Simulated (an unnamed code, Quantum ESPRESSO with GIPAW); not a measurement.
# From a field gradient to a quadrupolar line: 17O in SiO2

A plane-wave PAW calculation (PBEsol, the unnamed code) gives this electric field gradient, in 10²¹ V/m² and Cartesian axes, at one O site of SiO2 (atom 13; bridging Si-O-Si, 128°; site symmetry 2):

```
     -3.6318        0.0000        0.0000
      0.0000       -5.2516       -3.8354
      0.0000       -3.8354        8.8835
```

17O has spin 5/2, Q = -0.02558 barn and |γ|/2π = 5.7742 MHz/T. The cell is the Ccce form of a database entry, atoms relaxed, static and at 0 K. 

**Task.** Find C_Q, η_Q and ν_Q, and the shift and width of the central transition under fast MAS at 16.4 T and 18.8 T.

1. The tensor is symmetric and traceless. Its eigenvalues, ordered by size, are V_xx = -3.6318, V_yy = -6.2252 and V_zz = 9.8571.

2. η_Q = (V_xx − V_yy)/V_zz = 0.263.

3. C_Q = eQV_zz/h. One unit of 10²¹ V/m² with one barn gives 24.18 MHz, so C_Q = 24.18 × −0.02558 × 9.8571 = -6.097 MHz. A spectrum shows its size, not its sign.

4. ν_Q = 3C_Q/[2I(2I−1)] = 0.915 MHz in size, and P_Q = |C_Q|√(1 + η²/3) = 6.167 MHz.

5. The resonances lie at ν0 = 94.70 and 108.56 MHz, so ν_Q/ν0 is 0.010 at most and second order holds. The centre of gravity moves by δ_Q = −(3/40)(P_Q/ν0)² F × 10⁶ ppm, with F = [I(I+1) − 3/4]/[I²(2I−1)²] = 0.08: -25.4 ppm at 16.4 T and -19.4 ppm at 18.8 T.

6. Summing the second-order term over orientations gives a full width of 58.1 ppm (5.5 kHz) and 44.2 ppm (4.8 kHz). In ppm both fall as 1/B²: (16.4/18.8)² = 0.761. The spinning rate must pass the static width for this shape to show cleanly.

Measured cost: 9.6 s on 4 threads of Arm Neoverse V1, shared host (unnamed code, SCF and fields at the nuclei, PBEsol, SiO2, 24 atoms, k-mesh 3×3×2, cutoff 420 eV).

[Banner, clock, file and message-heading lines were taken out of the pw.x and gipaw.x logs.]

[Logs are printed without paths, hosts, clocks, repeated set-up lines and the standing remarks that a program may print on its own settings, such as how far it seeks lower states.]

[Hosts, paths, dates, database ids (printed as entryN), source tags and the programs' standing remarks are cut or masked in the printed files.]

[This study's Quantum ESPRESSO runs used a patched development version (8.0dev).]
